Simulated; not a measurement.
# La_Al in AlN (P6_3mc), charge −1

How does the lattice of AlN (P6_3mc) respond to La_Al at charge −1, and which states lie at the filling edge? The model is a cell of 72 host atoms with 1 Al taken out and 1 La put in.

Program: an electronic-structure code. Level of theory: plane-wave PAW DFT, r2SCAN; relaxation and single points of a defect supercell at fixed charge in a uniform background. Results are calculated unless marked as measured.

## 1. The structure

The cell holds 72 atoms: 35 Al, 36 N and 1 La. Cell: a = 9.320 Å, b = 9.320 Å, c = 9.956 Å, α = 90.0°, β = 90.0°, γ = 120.0°. It derives from AlN (space group P6_3mc). Nearest the centre at fractional (0.444, 0.556, 0.500): La34 at 0.00 Å, N11 at 1.89 Å, N43 at 1.89 Å, N35 at 1.89 Å, N40 at 1.90 Å, Al9 at 3.07 Å, Al13 at 3.07 Å, Al41 at 3.07 Å. The cell carries charge −1.

Coordinates:

```xyz
72
Lattice="9.3196 0.0000 0.0000 -4.6598 8.0710 0.0000 0.0000 0.0000 9.9565" Properties=species:S:1:pos:R:3 pbc="T T T"
Al    1.5533    0.8968    2.4852
Al    0.0000    1.7936    4.9743
N     1.5533    0.8968    4.3848
N     0.0000    1.7936    1.8957
Al    1.5533    0.8968    7.4634
Al    0.0000    1.7936    9.9525
N     1.5533    0.8968    9.3631
N     0.0000    1.7936    6.8739
Al    0.0000    3.5871    2.4852
Al   -1.5533    4.4839    4.9743
N     0.0000    3.5871    4.3848
N    -1.5533    4.4839    1.8957
Al    0.0000    3.5871    7.4634
Al   -1.5533    4.4839    9.9525
N     0.0000    3.5871    9.3631
N    -1.5533    4.4839    6.8739
Al   -1.5533    6.2774    2.4852
Al   -3.1065    7.1742    4.9743
N    -1.5533    6.2774    4.3848
N    -3.1065    7.1742    1.8957
Al   -1.5533    6.2774    7.4634
Al   -3.1065    7.1742    9.9525
N    -1.5533    6.2774    9.3631
N    -3.1065    7.1742    6.8739
Al    4.6598    0.8968    2.4852
Al    3.1065    1.7936    4.9743
N     4.6598    0.8968    4.3848
N     3.1065    1.7936    1.8957
Al    4.6598    0.8968    7.4634
Al    3.1065    1.7936    9.9525
N     4.6598    0.8968    9.3631
N     3.1065    1.7936    6.8739
Al    3.1065    3.5871    2.4852
La    1.5533    4.4839    4.9743
N     3.1065    3.5871    4.3848
N     1.5533    4.4839    1.8957
Al    3.1065    3.5871    7.4634
Al    1.5533    4.4839    9.9525
N     3.1065    3.5871    9.3631
N     1.5533    4.4839    6.8739
Al    1.5533    6.2774    2.4852
Al    0.0000    7.1742    4.9743
N     1.5533    6.2774    4.3848
N     0.0000    7.1742    1.8957
Al    1.5533    6.2774    7.4634
Al    0.0000    7.1742    9.9525
N     1.5533    6.2774    9.3631
N     0.0000    7.1742    6.8739
Al    7.7663    0.8968    2.4852
Al    6.2130    1.7936    4.9743
N     7.7663    0.8968    4.3848
N     6.2130    1.7936    1.8957
Al    7.7663    0.8968    7.4634
Al    6.2130    1.7936    9.9525
N     7.7663    0.8968    9.3631
N     6.2130    1.7936    6.8739
Al    6.2130    3.5871    2.4852
Al    4.6598    4.4839    4.9743
N     6.2130    3.5871    4.3848
N     4.6598    4.4839    1.8957
Al    6.2130    3.5871    7.4634
Al    4.6598    4.4839    9.9525
N     6.2130    3.5871    9.3631
N     4.6598    4.4839    6.8739
Al    4.6598    6.2774    2.4852
Al    3.1065    7.1742    4.9743
N     4.6598    6.2774    4.3848
N     3.1065    7.1742    1.8957
Al    4.6598    6.2774    7.4634
Al    3.1065    7.1742    9.9525
N     4.6598    6.2774    9.3631
N     3.1065    7.1742    6.8739
```

The host's dielectric constants go in as inputs: (4.49, 4.49, 4.72) for the electrons alone, (8.15, 8.15, 9.65) with the ions, computed on the host (DFPT, PBEsol, on the r2SCAN cell), and a cell off the functional's own equilibrium shifts the ionic part.

The cell's shortest repeat is 9.3 Å.

The total moment is held at 1 μB.

## 2. Relaxing the atoms, r2SCAN

Random displacements of about 0.05 Å break the site symmetry at the start, so that the relaxation can reach a distorted minimum if there is one. Forces are taken at one point at (¼, ¼, ¼). The cell holds 1 electron more than the neutral one, with a uniform background that keeps it neutral on the whole. The electron count is odd, so at least one spin is unpaired; this run locks the moment at 1 μB.

Input file qm1_M1.relax/input.yaml:

```yaml
crystal:
  lattice:
    - [3.10652185, 3.0e-08, 0.0]
    - [-1.55326095, 2.69032682, 0.0]
    - [0.0, 0.0, 4.97823886]
  atoms:
    - { symbol: Al, position: [0.66666667, 0.33333333, 0.49920333] }
    - { symbol: Al, position: [0.33333333, 0.66666667, 0.99920333] }
    - { symbol: "N", position: [0.66666667, 0.33333333, 0.88079667] }
    - { symbol: "N", position: [0.33333333, 0.66666667, 0.38079667] }
  supercell: [3, 3, 2]
  defects: [{ substitution: { at: 33, symbol: La } }]
total_charge: -1
basis:
  ecutwfc: 500
  xc_grid: 2
hamiltonian:
  xc: r2scan
  pseudopotentials: { kind: paw, paw: { folder: soft_1 } }
kpoints:
  mp_grid: { grid: [1, 1, 1], shift: [0.25, 0.25, 0.25] }
magnetization:
  spin_polarized: true
  initial_magnetization: 1
  spin_locking: { lock_magnetization: hard }
scf:
  occupations: { method: fixed }
  max_iter: 80
output:
  forces: true
  charged_corrections: { epsilon: [4.49, 4.49, 4.72], static_epsilon: [8.15, 8.15, 9.65] }
relax:
  f_tol: 0.02
  max_steps: 80
  random_displacement: { amplitude: 0.05, seed: 510 }
checkpoint:
  write: "../qm1_M1.relax.run"
  compress: false
  write_wavefunctions: true
  write_every: 100000
```

Launch:

```console
$ dft run input.yaml --threads 4 --pin off --max-ram 7536MiB --backend cpu --events-out ev --progress --plain --runs-dir out
```

Numbers of over 12 decimals in the logs are rounded to 6 here.

What it wrote:

```text
[... repeated set-up lines and file paths are left out, and long positions are rounded to six places ...]
Warning: This run holds its total moment fixed (magnetization.spin_locking.lock_magnetization: hard) and mixes its density by anderson or broyden (scf.mixing.algorithm, typed or taken by auto). [...]
Engine: dft, aarch64-unknown-linux-gnu
Pseudopotentials: kind: paw
Pseudopotential: Al, paw, valence charge 3, recommended cutoff 500 eV (meta_gga), soft_1/Al.paw
Pseudopotential: N, paw, valence charge 5, recommended cutoff 500 eV (meta_gga), soft_1/N.paw
Pseudopotential: La, paw, valence charge 11, recommended cutoff 500 eV (meta_gga), soft_1/La.paw
Functional definition: r2SCAN
  parameter k0 = 0.174
  parameter k1 = 0.065
  parameter a1 = 4.9479
  exchange = r2scan_x(k0 = k0, k1 = k1, a1 = a1)
  correlation = r2scan_c
Crystal: 72 atoms, lattice volume = 748.907 Å³
Basis set: ecut = 500 eV, 18913 PW (Γ), exchange–correlation on 144×144×150 points (8 copies of the dense FFT grid, shifted against one another)
Bands: 221, of which v1, the nominal top of the filled ones, is band 149 counted from 1 (148 counted from 0)
Symmetry: 1 space group operations
k-points: 1
Non-local potential: Al, projectors of the file, l = 0: 2, l = 1: 2, l = 2: 1
Non-local potential: N, projectors of the file, l = 0: 2, l = 1: 2, l = 2: 1
Non-local potential: La, projectors of the file, l = 0: 3, l = 1: 2, l = 2: 2, l = 3: 3
PAW form: soft (Blöchl's): semilocal exchange-correlation on the pseudo side does not see the compensation charge
PAW frozen core: Al, regenerated for the run's functional (the file was generated under x = pbe(κ = 0.804, μ = 0.219515), c = pbe(β = 0.066725))
PAW frozen core: N, regenerated for the run's functional (the file was generated under x = pbe(κ = 0.804, μ = 0.219515), c = pbe(β = 0.066725))
PAW frozen core: La, regenerated for the run's functional (the file was generated under x = pbe(κ = 0.804, μ = 0.219515), c = pbe(β = 0.066725))
PAW one-centre angular grid: Al, 302 points (default); XC on 160 Gauss nodes
PAW one-centre angular grid: N, 302 points (default); XC on 160 Gauss nodes
PAW one-centre angular grid: La, 974 points (default); XC on 160 Gauss nodes
Initial density: superposition of atomic densities (chi_scale 0.1, normalization cell, long waves kept (reshape's long-wave potential 0.25 eV rms))
Starting moments: Σ|m| = 1 μB on 72 of 72 sites
Initial wavefunctions: pseudopotential atomic-orbital guess
Functional: x = r2scan, c = r2scan; τ floored in thin density (d = 2e-4 eV/Å³)
SCF iter   1: F=—  HF=-39171.343516 eV  |F-HF|=—  |Δ(HF+E_count)|=         —  Δρ=7.09e-2 (↑7.09e-2 ↓6.66e-2)  dr2=2.12e2  dr2_τ=4.98e0  dr2_m=7.88e-1  M=1.000 μB ∫|m|=1.022 μB  β_m=1.20  ethr=3.10e-3  ⟨swp⟩=4.5  Hψ=1477  notcnv=0  defer=134
preconditioner: auto → Resta (q_TF=auto, 2.339 Å⁻¹)  ε∞=3.6  [insulator: Δε(μ)=0.039 eV  Ē_g=14.247 eV  n_scr=162 (ndim 8)  ℏωp=23.1 eV  f_vac=0.000  ε∞_Penn≈3.6]
spin=Collinear: Resta preconditioning applied to the charge; magnetization (m = ρ↑ − ρ↓) channel mixes plain (no charge-response kernel on spin).
SCF iter   2: F=—  HF=-39130.851963 eV  |F-HF|=—  |Δ(HF+E_count)|=    4.05e1  Δρ=3.83e-2 (↑3.83e-2 ↓3.74e-2)  dr2=5.83e1  dr2_τ=3.99e-1  dr2_m=7.11e-1  M=1.000 μB ∫|m|=1.082 μB  β_m=1.20  ethr=3.10e-3  ⟨swp⟩=4.0  Hψ=794  notcnv=0  defer=139  κ⁻¹=1.0e0(r=1)
SCF iter   3: F=—  HF=-39123.339446 eV  |F-HF|=—  |Δ(HF+E_count)|=    7.51e0  Δρ=2.07e-2 (↑1.92e-2 ↓2.07e-2)  dr2=8.30e0  dr2_τ=1.15e-1  dr2_m=3.90e-1  M=1.000 μB ∫|m|=1.211 μB  β_m=1.20  ethr=3.10e-3  ⟨swp⟩=3.0  Hψ=781  notcnv=0  defer=134  κ⁻¹=1.4e-1(r=2)
SCF iter   4: F=—  HF=-39124.592185 eV  |F-HF|=—  |Δ(HF+E_count)|=    1.25e0  Δρ=1.34e-2 (↑1.34e-2 ↓1.32e-2)  dr2=2.79e0  dr2_τ=4.05e-2  dr2_m=1.10e-2  M=1.000 μB ∫|m|=1.160 μB  β_m=1.20  ethr=2.79e-3  ⟨swp⟩=2.0  Hψ=768  notcnv=0  defer=133  κ⁻¹=1.5e-2(r=3)
SCF iter   5: F=—  HF=-39124.785994 eV  |F-HF|=—  |Δ(HF+E_count)|=   1.94e-1  Δρ=6.44e-3 (↑6.44e-3 ↓6.29e-3)  dr2=7.51e-1  dr2_τ=1.01e-2  dr2_m=2.79e-3  M=1.000 μB ∫|m|=1.108 μB  β_m=1.20  ethr=9.38e-4  ⟨swp⟩=2.5  Hψ=551  notcnv=0  defer=136  κ⁻¹=4.0e-3(r=4)
SCF iter   6: F=—  HF=-39124.816561 eV  |F-HF|=—  |Δ(HF+E_count)|=   3.06e-2  Δρ=1.82e-3 (↑1.69e-3 ↓1.82e-3)  dr2=1.07e-1  dr2_τ=9.40e-4  dr2_m=1.53e-3  M=1.000 μB ∫|m|=1.113 μB  β_m=1.20  ethr=2.53e-4  ⟨swp⟩=3.5  Hψ=586  notcnv=0  defer=141  κ⁻¹=9.2e-4(r=5)
SCF iter   7: F=—  HF=-39124.839266 eV  |F-HF|=—  |Δ(HF+E_count)|=   2.27e-2  Δρ=8.07e-4 (↑8.07e-4 ↓7.48e-4)  dr2=1.20e-2  dr2_τ=1.85e-4  dr2_m=6.14e-4  M=1.000 μB ∫|m|=1.105 μB  β_m=1.20  ethr=3.59e-5  ⟨swp⟩=3.0  Hψ=687  notcnv=0  defer=141  κ⁻¹=1.6e-4(r=6)
SCF iter   8: F=—  HF=-39124.843594 eV  |F-HF|=—  |Δ(HF+E_count)|=   4.33e-3  Δρ=5.48e-4 (↑5.48e-4 ↓5.03e-4)  dr2=7.43e-3  dr2_τ=6.85e-5  dr2_m=1.05e-4  M=1.000 μB ∫|m|=1.103 μB  β_m=1.20  ethr=4.03e-6  ⟨swp⟩=3.0  Hψ=616  notcnv=0  defer=141  κ⁻¹=2.0e-5(r=7)
SCF iter   9: F=—  HF=-39124.843852 eV  |F-HF|=—  |Δ(HF+E_count)|=   2.58e-4  Δρ=3.45e-4 (↑3.45e-4 ↓3.34e-4)  dr2=2.73e-3  dr2_τ=3.00e-5  dr2_m=1.16e-5  M=1.000 μB ∫|m|=1.102 μB  β_m=1.20  ethr=2.50e-6  ⟨swp⟩=3.5  Hψ=705  notcnv=0  defer=141  κ⁻¹=5.9e-6(r=8)
SCF iter  10: F=—  HF=-39124.844344 eV  |F-HF|=—  |Δ(HF+E_count)|=   4.92e-4  Δρ=1.27e-4 (↑1.24e-4 ↓1.27e-4)  dr2=3.86e-4  dr2_τ=4.23e-6  dr2_m=1.11e-5  M=1.000 μB ∫|m|=1.101 μB  β_m=1.20  ethr=9.20e-7  ⟨swp⟩=2.5  Hψ=612  notcnv=0  defer=141  κ⁻¹=3.6e-6(r=8)
SCF iter  11: F=—  HF=-39124.844457 eV  |F-HF|=—  |Δ(HF+E_count)|=   1.13e-4  Δρ=6.44e-5 (↑6.44e-5 ↓6.03e-5)  dr2=1.37e-4  dr2_τ=9.91e-7  dr2_m=2.86e-6  M=1.000 μB ∫|m|=1.101 μB  β_m=1.20  ethr=1.30e-7  ⟨swp⟩=2.5  Hψ=566  notcnv=0  defer=141  κ⁻¹=1.2e-5(r=8)
SCF iter  12: F=—  HF=-39124.844470 eV  |F-HF|=—  |Δ(HF+E_count)|=   1.33e-5  Δρ=2.53e-5 (↑2.46e-5 ↓2.53e-5)  dr2=1.51e-5  dr2_τ=1.82e-7  dr2_m=3.34e-7  M=1.000 μB ∫|m|=1.101 μB  β_m=1.20  ethr=4.61e-8  ⟨swp⟩=2.5  Hψ=606  notcnv=0  defer=141  κ⁻¹=9.2e-6(r=8)
SCF iter  13: F=—  HF=-39124.844473 eV  |F-HF|=—  |Δ(HF+E_count)|=   3.28e-6  Δρ=1.40e-5 (↑1.40e-5 ↓1.30e-5)  dr2=4.94e-6  dr2_τ=5.65e-8  dr2_m=8.51e-8  M=1.000 μB ∫|m|=1.101 μB  β_m=1.20  ethr=3.37e-9  ⟨swp⟩=3.5  Hψ=1045  notcnv=0  κ⁻¹=4.5e-6(r=8)
SCF iter  14: F=-39124.844474 eV  HF=-39124.844474 eV  |F-HF|=1.43e-7  |Δ(HF+E_count)|=   4.24e-7  Δρ=7.16e-6 (↑7.16e-6 ↓7.11e-6)  dr2=1.06e-6  dr2_τ=1.63e-8  dr2_m=2.56e-8  M=1.000 μB ∫|m|=1.101 μB  ethr=1.66e-9  ⟨swp⟩=3.5  Hψ=1045  notcnv=0
SCF 1 converged in 14 iterations: F = -39124.844474 eV  dr2 = 1.06e-6
[...]
SCF iter   2: F=—  HF=-39134.792184 eV  |F-HF|=—  |Δ(HF+E_count)|=   4.72e-5  Δρ=4.56e-5 (↑4.56e-5 ↓4.52e-5)  dr2=5.50e-5  dr2_τ=2.52e-7  dr2_m=3.58e-8  M=1.000 μB ∫|m|=1.084 μB  β_m=1.20  ethr=3.89e-8  ⟨swp⟩=2.0  Hψ=755  notcnv=0  defer=132  κ⁻¹=1.0e0(r=1)
SCF iter   3: F=—  HF=-39134.791649 eV  |F-HF|=—  |Δ(HF+E_count)|=   5.36e-4  Δρ=2.39e-5 (↑2.35e-5 ↓2.39e-5)  dr2=1.32e-5  dr2_τ=7.43e-8  dr2_m=1.23e-8  M=1.000 μB ∫|m|=1.084 μB  β_m=1.20  ethr=1.85e-8  ⟨swp⟩=2.0  Hψ=534  notcnv=0  defer=131  κ⁻¹=1.6e-1(r=2)
SCF iter   4: F=—  HF=-39134.791649 eV  |F-HF|=—  |Δ(HF+E_count)|=   1.67e-8  Δρ=8.96e-6 (↑8.67e-6 ↓8.96e-6)  dr2=1.76e-6  dr2_τ=1.62e-8  dr2_m=4.23e-9  M=1.000 μB ∫|m|=1.084 μB  β_m=1.20  ethr=4.46e-9  ⟨swp⟩=2.0  Hψ=608  notcnv=0  defer=131  κ⁻¹=7.2e-3(r=3)
SCF iter   5: F=—  HF=-39134.791649 eV  |F-HF|=—  |Δ(HF+E_count)|=   2.06e-7  Δρ=3.10e-6 (↑3.01e-6 ↓3.10e-6)  dr2=2.14e-7  dr2_τ=1.98e-9  dr2_m=1.24e-9  M=1.000 μB ∫|m|=1.084 μB  β_m=1.20  ethr=5.92e-10  ⟨swp⟩=2.0  Hψ=608  notcnv=0  defer=131  κ⁻¹=5.7e-4(r=4)
SCF iter   6: F=—  HF=-39134.791649 eV  |F-HF|=—  |Δ(HF+E_count)|=   4.42e-8  Δρ=1.47e-6 (↑1.47e-6 ↓1.46e-6)  dr2=4.26e-8  dr2_τ=5.14e-10  dr2_m=4.51e-10  M=1.000 μB ∫|m|=1.084 μB  β_m=1.20  ethr=3.37e-11  ⟨swp⟩=4.0  Hψ=1046  notcnv=0  κ⁻¹=2.6e-4(r=5)
SCF iter   7: F=-39134.791649 eV  HF=-39134.791649 eV  |F-HF|=3.49e-9  |Δ(HF+E_count)|=   1.89e-8  Δρ=5.97e-7 (↑5.95e-7 ↓5.97e-7)  dr2=5.47e-9  dr2_τ=7.95e-11  dr2_m=8.84e-11  M=1.000 μB ∫|m|=1.084 μB  ethr=1.44e-11  ⟨swp⟩=3.0  Hψ=1044  notcnv=0
SCF 11 converged in 7 iterations: F = -39134.791649 eV  dr2 = 5.47e-9
relax step  11: F+E_penalty+E_count = -39134.79164898 eV  Δ(F+E_penalty+E_count) = -1.294e-4 eV  max|allowed force component| = 1.375e-2 eV/Å  Δτ_max = 0.0030 Å  (7 SCF iters, accepted)
NSCF: frozen V_eff on 1 k-points
the band table was solved once a step of the walk had ended and its energy, with any forces and stress, was formed, with the checks that follow a solve (2387 applications of the Hamiltonian). They found nothing against the state; [...]
iter 1 solved again at ethr=1.84e-12 eV; its pass at ethr=3.10e-3 eV (dr2=5.47e-9 eV) is discarded
SCF iter   1: F=—  HF=-39134.791649 eV  |F-HF|=—  |Δ(HF+E_count)|=         —  Δρ=5.97e-7 (↑5.95e-7 ↓5.97e-7)  dr2=5.47e-9  dr2_τ=7.94e-11  dr2_m=8.80e-11  M=1.000 μB ∫|m|=1.084 μB  β_m=1.20  ethr=1.84e-12  ⟨swp⟩=2.0  Hψ=1531  notcnv=0
SCF iter   2: F=-39134.791649 eV  HF=-39134.791649 eV  |F-HF|=2.09e-9  |Δ(HF+E_count)|=   2.01e-9  Δρ=4.37e-7 (↑4.35e-7 ↓4.37e-7)  dr2=3.05e-9  dr2_τ=3.95e-11  dr2_m=4.13e-12  M=1.000 μB ∫|m|=1.084 μB  ethr=1.84e-12  ⟨swp⟩=2.5  Hψ=748  notcnv=0
SCF 12 converged in 2 iterations: F = -39134.791649 eV  dr2 = 3.05e-9
NSCF: frozen V_eff on 1 k-points
the band table was solved once a step of the walk had ended and its energy, with any forces and stress, was formed, with the checks that follow a solve (1571 applications of the Hamiltonian). They found nothing against the state; [...]
SCF converged after 2 iterations
Stability not checked: this state was not tested for a lower state beside it, because the mixer in use, unlike msr1, does not test its closes by its own steps (another_mixer; see scf.mixing.algorithm and scf.lower_state_search)
Magnetization: 1.0000 μB (149.0000 up, 148.0000 down)
Absolute magnetization: 1.0876 μB (∫|ρ↑−ρ↓|, with the PAW one-centre terms)
Spin contamination: 0.0030 ħ² per cell (⟨S²⟩ above its minimum at these occupations)
Per-site moments (μB) at R_I (Å): [(0.000760389, 0.769161), (0.016621, 0.767913), (0.049986, 0.758967), [... 69 left out ...]
Free energy (F): -39134.791649 eV
Harris-Foulkes:  -39134.791649 eV  (|F-HF|=2.09e-9)
Internal energy: -39134.791649 eV  (E = F + TS)
E sigma→0 (E₀):  -39134.791649 eV
Fermi energy:    11.734926 (↑ 11.734926, ↓ 8.075864) eV
--- Per-component energies (eV) ---
  E_band       = 467.466227
  E_kinetic    = 5892.459645
  E_local      = -7811.600732  (includes V_loc(G=0)·N_el)
  E_nonlocal   = 1655.680190
  E_hartree    = 2928.262530
  E_xc         = -3587.253587
  E_vxc        = -4399.047201  (∫ρ·V_xc dr)
  E_paw        = -26748.736643  (= ΣΔE_a)
  E_vpaw       = -960.928089  (= ΣTr[D̂ρ^β])
  E_aug_tail   = 0.000291  (compensation charges beyond the density's cutoff)
  E_vtau       = 234.377142  (kinetic-family band-sum trace: ∫τ·v_τ [+ j·A + Jᵃ·Aᵃ] dr)
  E_ewald      = -11460.503450
  E_core_change = -3.099893  (= ΣΔE_core)
  E_smearing   = -0.000000  (= −TS)
  E_closure    = -0.000000  (closes the sum)
  E_deformation_potential = -17.832356  (in the stress; not in F)
  Σ components = -39134.791649   (vs F -39134.791649, Δ=0.00e0)
--- Forces (eV/Å), atoms counted from 1 ---
  atom   1  Al     0.00159920    -0.00011591     0.00059107
  atom   2  Al    -0.00284659    -0.00149422    -0.00145642
  [... 6 atoms left out ...]
  atom   9  Al    -0.00493656     0.00045782     0.00136428
  [... 1 atom left out ...]
  atom  11  N      0.00059419    -0.00105943     0.00141750
  [... 1 atom left out ...]
  atom  13  Al     0.00040706     0.00072011     0.00346551
  [... 20 atoms left out ...]
  atom  34  La     0.00580402    -0.00877876     0.00472536
  atom  35  N      0.00598269     0.00086344    -0.00755233
  [... 1 atom left out ...]
  atom  37  Al    -0.00346291    -0.00063376    -0.00108326
  [... 2 atoms left out ...]
  atom  40  N      0.00188790     0.00268731    -0.00856782
  atom  41  Al    -0.00034255     0.00389513     0.00377161
  [... 1 atom left out ...]
  atom  43  N     -0.00073360     0.00334014    -0.00515915
  [... 1 atom left out ...]
  atom  45  Al    -0.00122013    -0.00275919     0.00007466
  [... 27 atoms left out ...]
  max |Σ_I F_I| component: 8.99e-3 eV/Å
--- Charged-cell corrections in eV (Makov–Payne, q = -1.000 e, ε = [8.150, 8.150, 9.650]) ---
  F (periodic)     = -39134.791649  (uncorrected; the corrections below are reported, never added to it)
  E_corr1          = +0.262777  (monopole, q²α_M/2ε̄L, of the cell on which ε is isotropic)
  F Makov-Payne    = -39134.528871  (F + E_corr1; no measured alignment; for a localised charge, not one spread in a band: unchecked)
  no potential alignment in this run, which stands beside a crystal: run the host's input off dft write-host-input, and read the two finished runs by dft place-levels (neither reads a slab, a wire or a sheet, whose cell leaves a vacuum)
--- Band table (eV) ---
  k-point 0 ↑: bands = ["-22.2792", "-8.5068", "-8.3232", "-8.2572", [... 213 left out ...] "17.8708", "17.9472", "18.0036", "18.0365"]
  k-point 0 ↓: bands = ["-22.1651", "-8.4926", "-8.2970", "-8.2240", [... 213 left out ...] "17.8936", "18.0082", "18.0330", "18.0557"]
--- Relaxed structure (11 steps of the walk, 10 accepted, 0 SCFs on fresh bases) ---
  F+E_penalty+E_count = -39134.79164898 eV   max|allowed force component| = 1.375e-2 eV/Å
  atoms:
    - { symbol: Al, position: [0.220654, 0.106836, 0.247115] }
    - { symbol: Al, position: [0.123842, 0.226568, 0.500903] }
    [... 6 atoms left out ...]
    - { symbol: Al, position: [0.216887, 0.441764, 0.239738] }
    [... 1 atom left out ...]
    - { symbol: N, position: [0.188002, 0.431057, 0.422092] }
    [... 1 atom left out ...]
    - { symbol: Al, position: [0.216076, 0.437774, 0.762758] }
    [... 20 atoms left out ...]
    - { symbol: La, position: [0.448088, 0.561387, 0.506475] }
    - { symbol: N, position: [0.577016, 0.430509, 0.421588] }
    [... 1 atom left out ...]
    - { symbol: Al, position: [0.555144, 0.437323, 0.762441] }
    [... 2 atoms left out ...]
    - { symbol: N, position: [0.444279, 0.554336, 0.741963] }
    - { symbol: Al, position: [0.560978, 0.787737, 0.240110] }
    [... 1 atom left out ...]
    - { symbol: N, position: [0.580946, 0.827962, 0.421442] }
    [... 1 atom left out ...]
    - { symbol: Al, position: [0.557927, 0.781915, 0.763865] }
    [... 27 atoms left out ...]
```

Run time: 6.4 min. Hardware: 4 threads of Arm Neoverse V1, shared host; peak memory 2.7 GiB.

The steps of the relaxation:

| step | energy less that of the first step (eV) | largest force component (eV/Å) |
| --- | --- | --- |
| 1 | 0.0000 | 13.7468 |
| 2 | -6.8536 | 5.3675 |
| 3 | -9.3466 | 1.5366 |
| 4 | -9.6269 | 1.0468 |
| 5 | -9.1516 | 3.1236 |
| 6 | -9.9027 | 0.6032 |
| 7 | -9.9403 | 0.2609 |
| 8 | -9.9452 | 0.0472 |
| 9 | -9.9464 | 0.0369 |
| 10 | -9.9470 | 0.0249 |
| 11 | -9.9472 | 0.0138 |

Relaxation step 5 was tried and not accepted.

The atoms that moved most (Å, from the sites as typed, ahead of the random displacement, the mean shift of all atoms taken out):

| atom | dx | dy | dz | length |
| --- | --- | --- | --- | --- |
| N40 | 0.000 | -0.005 | 0.514 | 0.514 |
| N43 | -0.001 | 0.410 | -0.188 | 0.451 |
| N35 | 0.261 | -0.108 | -0.187 | 0.338 |
| N11 | -0.261 | -0.104 | -0.181 | 0.334 |
| Al45 | -0.001 | 0.038 | 0.143 | 0.148 |
| Al13 | -0.030 | -0.049 | 0.132 | 0.144 |
| Al37 | 0.025 | -0.053 | 0.129 | 0.141 |
| Al41 | 0.000 | 0.085 | -0.094 | 0.126 |

The largest force component ends at 0.0138 eV/Å, within the tolerance of 0.02 eV/Å. The energy fell by 9.95 eV, counted from the randomly displaced start.

Neighbours of La34 at the end:

| atom | distance (Å) |
| --- | --- |
| N35 | 2.261 |
| N11 | 2.261 |
| N43 | 2.312 |
| N40 | 2.345 |
| Al26 | 3.069 |
| Al2 | 3.073 |
| Al45 | 3.120 |
| N36 | 3.139 |
| Al58 | 3.148 |
| Al10 | 3.152 |
| Al66 | 3.155 |
| Al42 | 3.155 |
| Al37 | 3.159 |
| Al13 | 3.166 |

[end of part 1 of 2]

[Logs are printed without paths, hosts, clocks, repeated set-up lines and the standing remarks that a program may print on its own settings, such as how far it seeks lower states.]

[Hosts, paths, dates, database ids (printed as entryN), source tags and the programs' standing remarks are cut or masked in the printed files.]

[A defect's name tells the site on which it was built; relaxed atoms can leave that site.]

[For some hosts the program warned that the k-mesh of the response run may be too coarse for force constants and the static dielectric constant; such warnings are not shown here.]
